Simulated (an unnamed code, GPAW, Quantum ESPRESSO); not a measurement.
# Simulated XPS, UPS and emission spectra of CsBr, part 3 of 6

Wanted: projected DOS of CsBr, weighted into photoemission and X-ray emission spectra, at several levels of theory.

unnamed code, Quantum ESPRESSO 7.5 and GPAW 26.7.0; DFT, PBE, plane-wave PAW, default files, scalar-relativistic (the session's first sound run).

So far. Step 2 (The base run): At this level the gap is 4.53 eV on the path. Step 4 (The same cell in Quantum ESPRESSO): At this level the gap is 4.53 eV on the k-mesh of the self-consistent run, which can miss the band edges.

The database entry behind the starting cell differs from later determinations by our own check (0.1 to 0.3 % short, probably kX units), so it need not match the best structure at ambient conditions.

### Step 5. Quantum ESPRESSO: denser mesh

Level of this step: DFT, PBE, plane waves, ultrasoft GBRV pseudopotentials, scalar-relativistic (Quantum ESPRESSO).

The levels for the density of states are solved on the fixed potential, without another SCF cycle.

nscf.in

```
&control
  calculation = 'nscf'
  prefix = 'pes'
  outdir = './tmp'
  pseudo_dir = './pp'
  verbosity = 'high'
/
&system
  ibrav = 0
  nat = 2
  ntyp = 2
  ecutwfc = 40.0
  ecutrho = 200.0
  occupations = 'smearing'
  nbnd = 16
  smearing = 'fd'
  degauss = 0.00147
/
&electrons
  conv_thr = 2e-09
  mixing_beta = 0.5
  electron_maxstep = 120
  diago_full_acc = .true.
/
ATOMIC_SPECIES
Cs 132.9055 cs_pbe_v1.uspp.F.UPF
Br 79.9040 br_pbe_v1.4.uspp.F.UPF
CELL_PARAMETERS angstrom
 4.286000000 0.000000000 0.000000000
 0.000000000 4.286000000 0.000000000
 0.000000000 0.000000000 4.286000000
ATOMIC_POSITIONS crystal
Cs 0.000000000 0.000000000 0.000000000
Br 0.500000000 0.500000000 0.500000000
K_POINTS automatic
10 10 10 0 0 0
```

The run is started by

```sh
$ OMP_NUM_THREADS=1 mpirun -n 4 pw.x -nk 4 -in nscf.in > nscf.out
```

What it wrote:

```text
[banner, memory and clock lines left out]
Program PWSCF v.7.5 starts

          URL

     Atomic positions and unit cell read from directory:
     ./tmp/pes.save/

     Message from routine setup:
     using ibrav=0 with symmetry is DISCOURAGED, use correct ibrav instead

     G-vector sticks info

     bravais-lattice index     =            0
     lattice parameter (alat)  =       8.0994  a.u.
     unit-cell volume          =     531.3163 (a.u.)^3
     number of atoms/cell      =            2
     number of atomic types    =            2
     number of electrons       =        16.00
     number of Kohn-Sham states=           16
     kinetic-energy cutoff     =      40.0000  Ry
     charge density cutoff     =     200.0000  Ry
     Exchange-correlation=  SLA  PW   PBX  PBC
                           (   1   4   3   4   0   0   0)

     celldm(1)=   8.099366  celldm(2)=   0.000000  celldm(3)=   0.000000
     celldm(4)=   0.000000  celldm(5)=   0.000000  celldm(6)=   0.000000

     crystal axes: (cart. coord. in units of alat)
               a(1) = (   1.000000   0.000000   0.000000 )
               a(2) = (   0.000000   1.000000   0.000000 )
               a(3) = (   0.000000   0.000000   1.000000 )

     reciprocal axes: (cart. coord. in units 2 pi/alat)
               b(1) = (  1.000000  0.000000  0.000000 )
               b(2) = (  0.000000  1.000000  0.000000 )
               b(3) = (  0.000000  0.000000  1.000000 )

     PseudoPot. # 1 for Cs read from file:
     ./pp/cs_pbe_v1.uspp.F.UPF
     Pseudo is Ultrasoft + core correction, Zval =  9.0
     Generated by new atomic code, or converted to UPF format
     Using radial grid of  905 points,  6 beta functions with:
                l(1) =   0
                l(2) =   0
                l(3) =   1
                l(4) =   1
                l(5) =   2
                l(6) =   2
     Q(r) pseudized with  6 coefficients,  rinner =    1.500   1.500   1.500
                                                       1.500   1.500

     PseudoPot. # 2 for Br read from file:
     ./pp/br_pbe_v1.4.uspp.F.UPF
     Pseudo is Ultrasoft + core correction, Zval =  7.0
     Generated by new atomic code, or converted to UPF format
     Using radial grid of  879 points,  6 beta functions with:
                l(1) =   0
                l(2) =   0
                l(3) =   1
                l(4) =   1
                l(5) =   2
                l(6) =   2
     Q(r) pseudized with  8 coefficients,  rinner =    1.100   1.100   1.100
                                                       1.100   1.100

     atomic species   valence    mass     pseudopotential
     Cs                9.00   132.90550     Cs( 1.00)
     Br                7.00    79.90400     Br( 1.00)

     48 Sym. Ops., with inversion, found

                                    s                        frac. trans.

      isym =  1     identity

 cryst.   s( 1) = (     1          0          0      )
                  (     0          1          0      )
                  (     0          0          1      )

 cart.    s( 1) = (  1.0000000  0.0000000  0.0000000 )
                  (  0.0000000  1.0000000  0.0000000 )
                  (  0.0000000  0.0000000  1.0000000 )

      isym =  2     180 deg rotation - cart. axis [0,0,1]

 cryst.   s( 2) = (    -1          0          0      )
                  (     0         -1          0      )
                  (     0          0          1      )

 cart.    s( 2) = ( -1.0000000  0.0000000  0.0000000 )
                  (  0.0000000 -1.0000000  0.0000000 )
                  (  0.0000000  0.0000000  1.0000000 )

      isym =  3     180 deg rotation - cart. axis [0,1,0]

 cryst.   s( 3) = (    -1          0          0      )
                  (     0          1          0      )
                  (     0          0         -1      )

 cart.    s( 3) = ( -1.0000000  0.0000000  0.0000000 )
                  (  0.0000000  1.0000000  0.0000000 )
                  (  0.0000000  0.0000000 -1.0000000 )

      isym =  4     180 deg rotation - cart. axis [1,0,0]

 cryst.   s( 4) = (     1          0          0      )
                  (     0         -1          0      )
                  (     0          0         -1      )

 cart.    s( 4) = (  1.0000000  0.0000000  0.0000000 )
                  (  0.0000000 -1.0000000  0.0000000 )
                  (  0.0000000  0.0000000 -1.0000000 )

      isym =  5     180 deg rotation - cart. axis [1,1,0]

 cryst.   s( 5) = (     0          1          0      )
[...]
cart.    s( 5) = (  0.0000000  1.0000000  0.0000000 )
[...]
isym =  6     180 deg rotation - cart. axis [1,-1,0]

 cryst.   s( 6) = (     0         -1          0      )
[...]
cart.    s( 6) = (  0.0000000 -1.0000000  0.0000000 )
[...]
isym =  7      90 deg rotation - cart. axis [0,0,-1]

 cryst.   s( 7) = (     0         -1          0      )
[...]
cart.    s( 7) = (  0.0000000  1.0000000  0.0000000 )
[...]
isym =  8      90 deg rotation - cart. axis [0,0,1]

 cryst.   s( 8) = (     0          1          0      )
[...]
cart.    s( 8) = (  0.0000000 -1.0000000  0.0000000 )
[...]
isym =  9     180 deg rotation - cart. axis [1,0,1]

 cryst.   s( 9) = (     0          0          1      )
[...]
cart.    s( 9) = (  0.0000000  0.0000000  1.0000000 )
[...]
isym = 10     180 deg rotation - cart. axis [-1,0,1]

 cryst.   s(10) = (     0          0         -1      )
[...]
cart.    s(10) = (  0.0000000  0.0000000 -1.0000000 )
[...]
isym = 11      90 deg rotation - cart. axis [0,1,0]

 cryst.   s(11) = (     0          0         -1      )
[...]
cart.    s(11) = (  0.0000000  0.0000000  1.0000000 )
[...]
isym = 12      90 deg rotation - cart. axis [0,-1,0]

 cryst.   s(12) = (     0          0          1      )
[...]
cart.    s(12) = (  0.0000000  0.0000000 -1.0000000 )
[...]
isym = 13     180 deg rotation - cart. axis [0,1,1]

 cryst.   s(13) = (    -1          0          0      )
[...]
cart.    s(13) = ( -1.0000000  0.0000000  0.0000000 )
[...]
isym = 14     180 deg rotation - cart. axis [0,1,-1]

 cryst.   s(14) = (    -1          0          0      )
[...]
cart.    s(14) = ( -1.0000000  0.0000000  0.0000000 )
[...]
isym = 15      90 deg rotation - cart. axis [-1,0,0]

[...]

     The potential is recalculated from file :
     ./tmp/pes.save/charge-density

     Starting wfcs are   17 randomized atomic wfcs

     Band Structure Calculation
     Davidson diagonalization with overlap

     Computing kpt #:     1  of    14 on this pool

     Computing kpt #:     2  of    14 on this pool

     Computing kpt #:     3  of    14 on this pool

     Computing kpt #:     4  of    14 on this pool

     Computing kpt #:     5  of    14 on this pool

     Computing kpt #:     6  of    14 on this pool

     Computing kpt #:     7  of    14 on this pool

     Computing kpt #:     8  of    14 on this pool

     Computing kpt #:     9  of    14 on this pool

     Computing kpt #:    10  of    14 on this pool

     Computing kpt #:    11  of    14 on this pool

     Computing kpt #:    12  of    14 on this pool

     Computing kpt #:    13  of    14 on this pool

     Computing kpt #:    14  of    14 on this pool

     ethr =  1.25E-11,  avg # of iterations = 69.9

     End of band structure calculation

          k = 0.0000 0.0000 0.0000 (  2301 PWs)   bands (ev):

   -16.6523  -9.2552  -3.2456  -3.2456  -3.2456   3.1101   3.1101   3.1101
     7.6396   8.0410   8.0410  12.2575  12.2575  12.2575  15.2342  15.2342

     occupation numbers
     1.0000   1.0000   1.0000   1.0000   1.0000   1.0000   1.0000   1.0000
     0.0000   0.0000   0.0000   0.0000   0.0000   0.0000   0.0000   0.0000

          k = 0.0000 0.0000 0.1000 (  2281 PWs)   bands (ev):

   -16.6472  -9.2565  -3.2866  -3.2357  -3.2357   2.9437   3.0912   3.0912
     7.8933   8.1050   8.2668  12.1858  12.1858  12.3091  14.4176  15.3709

     occupation numbers
     1.0000   1.0000   1.0000   1.0000   1.0000   1.0000   1.0000   1.0000
     0.0000   0.0000   0.0000   0.0000   0.0000   0.0000   0.0000   0.0000

          k = 0.0000 0.0000 0.2000 (  2284 PWs)   bands (ev):

   -16.6338  -9.2604  -3.3890  -3.2094  -3.2094   2.5645   3.0409   3.0409
     8.2916   8.5403   8.8819  12.0528  12.0528  12.4565  13.3033  15.5814

     occupation numbers
     1.0000   1.0000   1.0000   1.0000   1.0000   1.0000   1.0000   1.0000
     0.0000   0.0000   0.0000   0.0000   0.0000   0.0000   0.0000   0.0000

          k = 0.0000 0.0000 0.3000 (  2268 PWs)   bands (ev):

   -16.6172  -9.2659  -3.5066  -3.1764  -3.1764   2.1700   2.9770   2.9770
     8.5779   9.3608   9.7293  11.9793  11.9793  12.3198  12.6727  14.7273

     occupation numbers
     1.0000   1.0000   1.0000   1.0000   1.0000   1.0000   1.0000   1.0000
     0.0000   0.0000   0.0000   0.0000   0.0000   0.0000   0.0000   0.0000

          k = 0.0000 0.0000 0.4000 (  2272 PWs)   bands (ev):

[...]
occupation numbers
[...]
k = 0.0000 0.0000-0.5000 (  2272 PWs)   bands (ev):

[...]
occupation numbers
[...]
k = 0.0000 0.1000 0.1000 (  2269 PWs)   bands (ev):

[...]
occupation numbers
[...]
k = 0.0000 0.1000 0.2000 (  2267 PWs)   bands (ev):

[...]
occupation numbers
[...]
k = 0.0000 0.1000 0.3000 (  2263 PWs)   bands (ev):

[...]
occupation numbers
[...]
k = 0.0000 0.1000 0.4000 (  2269 PWs)   bands (ev):

[...]
occupation numbers
[...]
k = 0.0000 0.1000-0.5000 (  2282 PWs)   bands (ev):

[...]
occupation numbers
[...]
k = 0.0000 0.2000 0.2000 (  2265 PWs)   bands (ev):

[...]
occupation numbers
[...]
k = 0.0000 0.2000 0.3000 (  2269 PWs)   bands (ev):

[...]
occupation numbers
[...]
k = 0.0000 0.2000 0.4000 (  2253 PWs)   bands (ev):

[...]
occupation numbers
[...]
k = 0.0000 0.2000-0.5000 (  2266 PWs)   bands (ev):

[...]
occupation numbers
[...]
k = 0.0000 0.3000 0.3000 (  2268 PWs)   bands (ev):

[...]
occupation numbers
[...]
k = 0.0000 0.3000 0.4000 (  2267 PWs)   bands (ev):

[...]
k = 0.0000 0.3000-0.5000 (  2262 PWs)   bands (ev):

[...]
k = 0.0000 0.4000 0.4000 (  2270 PWs)   bands (ev):

[...]
k = 0.0000 0.4000-0.5000 (  2264 PWs)   bands (ev):

[...]
k = 0.0000-0.5000-0.5000 (  2216 PWs)   bands (ev):

[...]
k = 0.1000 0.1000 0.1000 (  2259 PWs)   bands (ev):

[...]
k = 0.1000 0.1000-0.5000 (  2272 PWs)   bands (ev):

[...]
k = 0.1000 0.2000-0.5000 (  2252 PWs)   bands (ev):

[...]
k = 0.1000 0.3000-0.5000 (  2280 PWs)   bands (ev):

[...]
k = 0.1000 0.4000-0.5000 (  2268 PWs)   bands (ev):

[...]
k = 0.1000-0.5000-0.5000 (  2260 PWs)   bands (ev):

[...]
k = 0.2000 0.2000 0.4000 (  2274 PWs)   bands (ev):

[...]
k = 0.2000 0.2000-0.5000 (  2258 PWs)   bands (ev):

[...]
k = 0.2000 0.3000 0.3000 (  2267 PWs)   bands (ev):

[...]
k = 0.2000 0.3000 0.4000 (  2268 PWs)   bands (ev):

[...]
k = 0.2000 0.3000-0.5000 (  2274 PWs)   bands (ev):

[...]
k = 0.2000 0.4000 0.4000 (  2279 PWs)   bands (ev):

[...]
k = 0.2000 0.4000-0.5000 (  2276 PWs)   bands (ev):

[...]
k = 0.2000-0.5000-0.5000 (  2292 PWs)   bands (ev):

[...]
k = 0.3000 0.3000 0.3000 (  2269 PWs)   bands (ev):

[...]
k = 0.3000 0.3000 0.4000 (  2276 PWs)   bands (ev):

[...]
k = 0.3000 0.3000-0.5000 (  2278 PWs)   bands (ev):

[...]
occupation numbers
[...]
k = 0.3000 0.4000 0.4000 (  2295 PWs)   bands (ev):

[...]
occupation numbers
[...]
k = 0.3000 0.4000-0.5000 (  2286 PWs)   bands (ev):

[...]
occupation numbers
[...]
k = 0.3000-0.5000-0.5000 (  2292 PWs)   bands (ev):

[...]
occupation numbers
[...]
k = 0.4000 0.4000 0.4000 (  2278 PWs)   bands (ev):

[...]
occupation numbers
[...]
k = 0.4000 0.4000-0.5000 (  2280 PWs)   bands (ev):

[...]
occupation numbers
[...]
k = 0.4000-0.5000-0.5000 (  2296 PWs)   bands (ev):

   -16.5132  -9.0835  -3.6685  -3.6685  -3.5989   1.9938   1.9938   2.0277
    11.1489  11.2086  11.2086  11.5774  12.5945  12.5945  14.4985  14.7671

     occupation numbers
     1.0000   1.0000   1.0000   1.0000   1.0000   1.0000   1.0000   1.0000
     0.0000   0.0000   0.0000   0.0000   0.0000   0.0000   0.0000   0.0000

          k =-0.5000-0.5000-0.5000 (  2272 PWs)   bands (ev):

   -16.5090  -9.0760  -3.6497  -3.6497  -3.6497   1.9377   1.9377   1.9377
    11.4524  11.4524  11.4524  12.2787  12.2787  12.2787  14.5195  14.5195

     occupation numbers
     1.0000   1.0000   1.0000   1.0000   1.0000   1.0000   1.0000   1.0000
     0.0000   0.0000   0.0000   0.0000   0.0000   0.0000   0.0000   0.0000

     the Fermi energy is     3.5438 ev
     (compare with:     3.5410 eV, computed in scf)

     XML data file, pseudopotentials, collected wavefunctions

```

This step gave:

| Property | Result |
| --- | --- |
| Fermi energy | 3.544 eV |

(Continued in part 4 of 6.)

[Logs are printed without paths, hosts, clocks, repeated set-up lines and the standing remarks that a program may print on its own settings, such as how far it seeks lower states.]

[Hosts, paths, dates, database ids (printed as entryN), source tags and the programs' standing remarks are cut or masked in the printed files.]

[Maps of the electrostatic potential energy from the unnamed code leave out the sawtooth potential of an applied field or a dipole correction, so their vacuum need not be flat; work functions include it.]

[Peak lists hold at most the 14 tallest peaks of each spectrum; further lines can be left out.]
